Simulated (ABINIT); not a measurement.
# PbI2 (P-3m1): G0W0 with ABINIT, start to end, part 3 of 3

Aim: the G0W0 gap of PbI2 (P-3m1) on PBE, step by step.

ABINIT 10.8.3; PBE and many-body steps on it, plane waves. Known limits of the many-body steps: not at the basis limit; no spin-orbit coupling; coarse k mesh.

So far. Step 3 (Bands along the symmetry lines): The gap is 2.233 eV, as in the run before at this level. Step 4 (Empty states on the mesh, 3×3×2 mesh, 118 bands): On this mesh the gap is 2.233 eV.

**5. Screening, 3×3×2 mesh, 108 bands, screening to 87.1 eV**

The RPA dielectric matrix is built and inverted for each q.

This step: RPA screening on PBE, plane waves, norm-conserving pseudopotentials.

The input, run.abi:

```
acell 3*1.0 Angstrom
rprim 
  4.554999999978 0.000000000005 0.000000000000
  -2.277499999993 3.944745714217 0.000000000000
  0.000000000000 0.000000000000 6.977000000000
ntypat 2
znucl 82 53
natom 3
typat 1 2 2
xred 
  0.000000000000 0.000000000000 0.000000000000
  0.333333333333 0.666666666667 0.265000000000
  0.666666666667 0.333333333333 0.735000000000
pp_dirpath "pseudos"
pseudos "Pb.upf, I.upf"
ecut 34
ngkpt 3 3 2
nshiftk 1
shiftk 0 0 0
kptopt 1
chksymbreak 0
istwfk *1
occopt 1
irdwfk 1
optdriver 3
nband 108
ecuteps 3.2
inclvkb 2
awtr 1
symchi 1
indata_prefix "in"
outdata_prefix "out"
tmpdata_prefix "tmp"
```

Command:

```console
> OMP_NUM_THREADS=1 mpirun -n 4 abinit run.abi > log
```

Numbers of over 12 decimals in the logs are rounded to 6 here.

Log:

```text
.Version 10.8.3 of ABINIT. v10.8.2 released Aug 2026.

 Symmetries : space group P-3 m 1 (#164); Bravais hP (primitive hexag.)
[... echo of the input left out ...]
== DATASET  1 ==================================================================
-   mpi_nproc: 4, omp_nthreads: 1 (-1 if OMP is not activated)

--- !DatasetInfo
iteration_state: {dtset: 1, }
dimensions: {natom: 3, nkpt: 6, mband: 108, nsppol: 1, nspinor: 1, nspden: 1, mpw: 8051, }
cutoff_energies: {ecut:  34.0, pawecutdg:  -1.0, }
electrons: {nelect:   7.20000000E+01, charge:   0.00000000E+00, occopt:   1.00000000E+00, tsmear:   1.00000000E-02, }

 SCREENING: Calculation of the susceptibility and dielectric matrices

 Based on a program developped by R.W. Godby, V. Olevano, G. Onida, and L. Reining.
 Incorporated in ABINIT by V. Olevano, G.-M. Rignanese, and M. Torrent.
.Using double precision arithmetic ; gwpc =  8

[... cell and pseudopotentials left out ...]
--------------------------------------------------------------------------------

 ==== K-mesh for the wavefunctions ====
 Number of points in the irreducible wedge :     6
[... list of points left out ...]
 Together with 12 symmetry operations and time-reversal symmetry
 yields    18 points in the full Brillouin Zone.

 ==== Q-mesh for the screening function ====
 Number of points in the irreducible wedge :     6
[... list of points left out ...]
 Together with 12 symmetry operations and time-reversal symmetry
 yields    18 points in the full Brillouin Zone.

 setmesh: FFT mesh size selected  =    25x   25x   45
          total number of points  =        28125

 vcoul_init : cutoff-mode = AUXILIARY_FUNCTION
 q-points for optical limit:   1
     1)      0.000010    0.000020    0.000030

- screening: taking advantage of time-reversal symmetry
- Maximum band index for partially occupied states nbvw = 36
- Remaining bands to be divided among processors   nbcw = 72
- Number of bands treated by each node ~18

 Number of electrons calculated from density =   72.0000; Expected =   72.0000
 average of density, n =  0.085106
 r_s =    1.4103
 omega_plasma =   28.1407 [eV]

 calculating chi0 at frequencies [eV] :
  1    0.000000E+00    0.000000E+00
  2    0.000000E+00    2.814074E+01

--------------------------------------------------------------------------------
  q-point number  1        q = ( 0.000000, 0.000000, 0.000000) [r.l.u.]
--------------------------------------------------------------------------------
[... chi0 elements left out ...]
 For q-point:  0.000010 0.000020 0.000030
  dielectric constant =   6.0760
  dielectric constant without local fields =   7.5207

  Average fulfillment of the sum rule on Im[epsilon] for q-point    1 :     44.74  [%]
[... wings left out ...]
  q-point number  2        q = ( 0.333333, 0.000000, 0.000000) [r.l.u.]
--------------------------------------------------------------------------------
[... chi0 elements left out ...]
  Average fulfillment of the sum rule on Im[epsilon] for q-point    2 :     50.21  [%]

 [... 4 further q-points ...]
```

It took 70 s on 4 MPI ranks of Intel Xeon Platinum 8259CL at 2.50GHz (Skylake/Cascade Lake), shared host; peak memory 1.3 GiB.

This step gave:

```
ε∞ with local fields, on this mesh, along the program's q direction : 6.076
the same without local fields                                       : 7.521
plasma frequency                                                    : 28.14 eV
plane waves in the screening matrix                                 : 239
```

Local fields lower ε∞ by 19 %. On a Γ-centred mesh this coarse the value itself is usually too large, while a short band sum pulls it down.

**6. Self-energy, 3×3×2 mesh, 108 bands, screening to 87.1 eV**

The self-energy is evaluated for the states that the input lists, and the levels follow from it, in one-shot runs by the linearised quasiparticle equation.

This step: G0W0 on PBE, plane waves, norm-conserving pseudopotentials.

Edit run.abi of step 5 so:

```diff
@@ -24,8 +24,17 @@
 irdwfk 1
-optdriver 3
+optdriver 4
 nband 108
+gwcalctyp 0
+ecutsigx 34
+symsigma 1
+nkptgw 2
+kptgw 
+  0.0000000000 0.0000000000 0.5000000000
+  0.0000000000 0.0000000000 0.0000000000
+bdgw 
+  34 39
+  34 39
 ecuteps 3.2
-inclvkb 2
-awtr 1
-symchi 1
+irdscr 1
+ppmodel 1
 indata_prefix "in"
```

Log:

```text
.Version 10.8.3 of ABINIT. v10.8.2 released Aug 2026.

 Symmetries : space group P-3 m 1 (#164); Bravais hP (primitive hexag.)
[... echo of the input left out ...]
== DATASET  1 ==================================================================
-   mpi_nproc: 4, omp_nthreads: 1 (-1 if OMP is not activated)

--- !DatasetInfo
iteration_state: {dtset: 1, }
dimensions: {natom: 3, nkpt: 6, mband: 108, nsppol: 1, nspinor: 1, nspden: 1, mpw: 8051, }
cutoff_energies: {ecut:  34.0, pawecutdg:  -1.0, }
electrons: {nelect:   7.20000000E+01, charge:   0.00000000E+00, occopt:   1.00000000E+00, tsmear:   1.00000000E-02, }

 SIGMA: Calculation of the GW corrections

 Based on a program developped by R.W. Godby, V. Olevano, G. Onida, and L. Reining.
 Incorporated in ABINIT by V. Olevano, G.-M. Rignanese, and M. Torrent.
.Using double precision arithmetic ; gwpc =  8

[... cell and pseudopotentials left out ...]
--------------------------------------------------------------------------------

 ==== K-mesh for the wavefunctions ====
 Number of points in the irreducible wedge :     6
[... list of points left out ...]
 Together with 12 symmetry operations and time-reversal symmetry
 yields    18 points in the full Brillouin Zone.

 ==== Q-mesh for screening function ====
 Number of points in the irreducible wedge :     6
[... list of points left out ...]
 Together with 12 symmetry operations and time-reversal symmetry
 yields    18 points in the full Brillouin Zone.

 vcoul_init : cutoff-mode = AUXILIARY_FUNCTION
 q-points for optical limit:   1
     1)      0.000010    0.000020    0.000030
 setmesh: FFT mesh size selected  =    40x   40x   72
          total number of points  =       115200

 Number of electrons calculated from density =   72.0000; Expected =   72.0000
 average of density, n =  0.085106
 r_s =    1.4103
 omega_plasma =   28.1407 [eV]

 === KS Band Gaps ===
  >>>> For spin  1
   Minimum direct gap =   2.2328 [eV], located at k-point      :   0.0000  0.0000  0.5000
   Fundamental gap    =   2.2328 [eV], Top of valence bands at :   0.0000  0.0000  0.5000
                                       Bottom of conduction at :   0.0000  0.0000  0.5000
 SIGMA fundamental parameters:
 PLASMON POLE MODEL  1
 number of plane-waves for SigmaX                 8051
 number of plane-waves for SigmaC and W            239
 number of plane-waves for wavefunctions          8051
 number of bands                                   108
 number of independent spin polarizations            1
 number of spinorial components                      1
 number of k-points in IBZ                           6
 number of q-points in IBZ                           6
 number of symmetry operations                      12
 number of k-points in BZ                           18
 number of q-points in BZ                           18
 number of frequencies for dSigma/dE                 9
 frequency step for dSigma/dE [eV]                0.25
 number of omega for Sigma on real axis              0
 max omega for Sigma on real axis  [eV]           0.00
 zcut for avoiding poles [eV]                     0.10

 EPSILON^-1 parameters (SCR file):
 dimension of the eps^-1 matrix on file            239
 dimension of the eps^-1 matrix used               239
 number of plane-waves for wavefunctions          8051
 number of bands                                   108
 number of q-points in IBZ                           6
 number of frequencies                               2
 number of real frequencies                          1
 number of imag frequencies                          1

 matrix elements of self-energy operator (all in [eV])

 Perturbative Calculation

--- !SelfEnergy_ee
iteration_state: {dtset: 1, }
kpoint     : [   0.000,    0.000,    0.500, ]
spin       : 1
KS_gap     :    2.233
QP_gap     :    2.969
Delta_QP_KS:    0.736
data: !SigmaeeData |
     Band     E0 <VxcDFT>   SigX SigC(E0)      Z dSigC/dE  Sig(E)    E-E0       E
       34   3.210 -13.620 -16.287   2.272   0.798  -0.254 -13.935  -0.315   2.896
       35   3.210 -13.620 -16.287   2.272   0.798  -0.254 -13.935  -0.315   2.896
       36   3.967 -13.940 -15.801   1.723   0.805  -0.242 -14.050  -0.111   3.857
       37   6.200  -9.975  -6.274  -2.945   0.827  -0.209  -9.350   0.625   6.825
       38   7.162 -10.947  -7.105  -2.858   0.821  -0.218 -10.139   0.808   7.969
       39   7.162 -10.947  -7.105  -2.858   0.821  -0.218 -10.139   0.808   7.969

--- !SelfEnergy_ee
iteration_state: {dtset: 1, }
kpoint     : [   0.000,    0.000,    0.000, ]
spin       : 1
KS_gap     :    3.191
QP_gap     :    4.094
Delta_QP_KS:    0.903
data: !SigmaeeData |
     Band     E0 <VxcDFT>   SigX SigC(E0)      Z dSigC/dE  Sig(E)    E-E0       E
       34   3.034 -13.447 -16.195   2.313   0.797  -0.255 -13.794  -0.346   2.687
       35   3.034 -13.447 -16.195   2.313   0.797  -0.255 -13.794  -0.346   2.687
       36   3.254 -13.538 -16.049   2.200   0.797  -0.255 -13.786  -0.248   3.007
       37   6.446 -10.164  -6.464  -2.906   0.824  -0.213  -9.509   0.655   7.101
       38   7.345 -11.219  -7.298  -2.887   0.820  -0.220 -10.372   0.847   8.192
       39   7.345 -11.219  -7.298  -2.887   0.820  -0.220 -10.372   0.847   8.192

== END DATASET(S) ==============================================================
================================================================================

 -outvars: echo values of variables after computation  --------
           etotal      0.0000000000E+00
            nband         108
             nkpt           6
          spgroup         164
 [... the other variables as echoed above ...]

 Calculation completed.
```

It took 16 s on 4 MPI ranks; peak memory 1.1 GiB; 62 s of CPU time.

This step gave:

```
G0W0 gap on the points computed              : 2.968 eV
starting gap on the mesh                     : 2.233 eV
k of the valence top                         : 0, 0, 0.5
k of the conduction bottom                   : 0, 0, 0.5
Z at the valence top                         : 0.805
Z at the conduction bottom                   : 0.827
least direct G0W0 gap on the computed points : 2.968 eV
```

The gap on the mesh goes from 2.23 eV to 2.97 eV, a correction of +0.74 eV.

Limits: finite bands, cutoff and mesh; no spin-orbit coupling; coarse k mesh. v1 is the top filled band, c1 the lowest empty one. Levels before and after the correction, in eV, zero at the valence-band top of each column:

|  | conduction bottom | valence top |
| --- | --- | --- |
| Kohn-Sham | 2.23 | 0.00 |
| G0W0 | 2.97 | 0.00 |

|  | level | energy (eV) |
| --- | --- | --- |
| Kohn-Sham | (0 0 0.5) v3-v2 | -0.757 |
| Kohn-Sham | (0 0 0.5) v1 | 0.000 |
| Kohn-Sham | (0 0 0.5) c1 | 2.233 |
| Kohn-Sham | (0 0 0.5) c2-c3 | 3.194 |
| G0W0 | (0 0 0.5) v3-v2 | -0.961 |
| G0W0 | (0 0 0.5) v1 | 0.000 |
| G0W0 | (0 0 0.5) c1 | 2.968 |
| G0W0 | (0 0 0.5) c2-c3 | 4.112 |

**7. Where the time went**

Times are wall times on 4 MPI ranks of Intel Xeon Platinum 8259CL at 2.50GHz (Skylake/Cascade Lake), shared host, good to a factor of about two.

| step | time | share | memory (GiB) |
| --- | --- | --- | --- |
| ground state | 4 min | 35 % | 0.59 |
| bands along the symmetry lines | 3.8 min | 34 % | 0.73 |
| empty states on the mesh | 2.1 min | 19 % | 0.44 |
| screening | 70 s | 10 % | 1.3 |
| self-energy | 16 s | 2 % | 1.1 |

**8. Summary of results**

* PBE gap: 2.23 eV, direct
* G0W0 gap on the mesh: 2.97 eV
* GW settings: 3×3×2 mesh, 108 bands, screening to 87.1 eV, Godby-Needs plasmon pole
* known limits: not at the basis limit; no spin-orbit coupling; coarse k mesh

What this shows: G0W0 moves the gap on the mesh from 2.23 eV to 2.97 eV (+0.74 eV), with Z of 0.81 and 0.83 at the edges. Local fields lower the RPA ε∞ on this mesh from 7.52 to 6.08; a Γ-centred mesh this coarse tends to raise both, most where the direct gap is narrow, while a short band sum lowers them. Only 2 of the mesh's irreducible points were corrected, so a valley elsewhere could overtake. Bands and cutoff are finite, so the gap is not at the basis limit. The miss can reach some tenths of an eV and take either sign; the mesh is an error of its own. In the G0W0 run levels were corrected at 2 k points alone, so a gap called «on the mesh» is the least over those, and an edge elsewhere would be missed. The 3×3×2 mesh is coarse for this cell, which bears on the long-range parts of exchange and screening. Where an edge is built on 6p states of lead, bismuth or thallium, scalar-relativistic gaps usually stand too wide, by a few tenths to over one eV. The many-body steps are scalar-relativistic: spin-orbit coupling is not in them.

[Paths, hosts, dates, memory and timing lines, banners, echoed tables and standing remarks are left out of the program output.]

[Logs are printed without paths, hosts, clocks, repeated set-up lines and the standing remarks that a program may print on its own settings, such as how far it seeks lower states.]

[Runs of the session that timed out or met a known fault of the program may be left out.]

[Hosts, paths, dates, database ids (printed as entryN), source tags and the programs' standing remarks are cut or masked in the printed files.]

[G0W0 gaps are taken among the corrected bands and points alone; a level outside them can change the order at an edge.]

[Where the unnamed code stands beside ABINIT at settings called matched, ABINIT's density can come from a denser mesh and the files from another edition; pairs whose starting gaps differed by over 0.03 eV were left out, so agreement reads better than it is.]
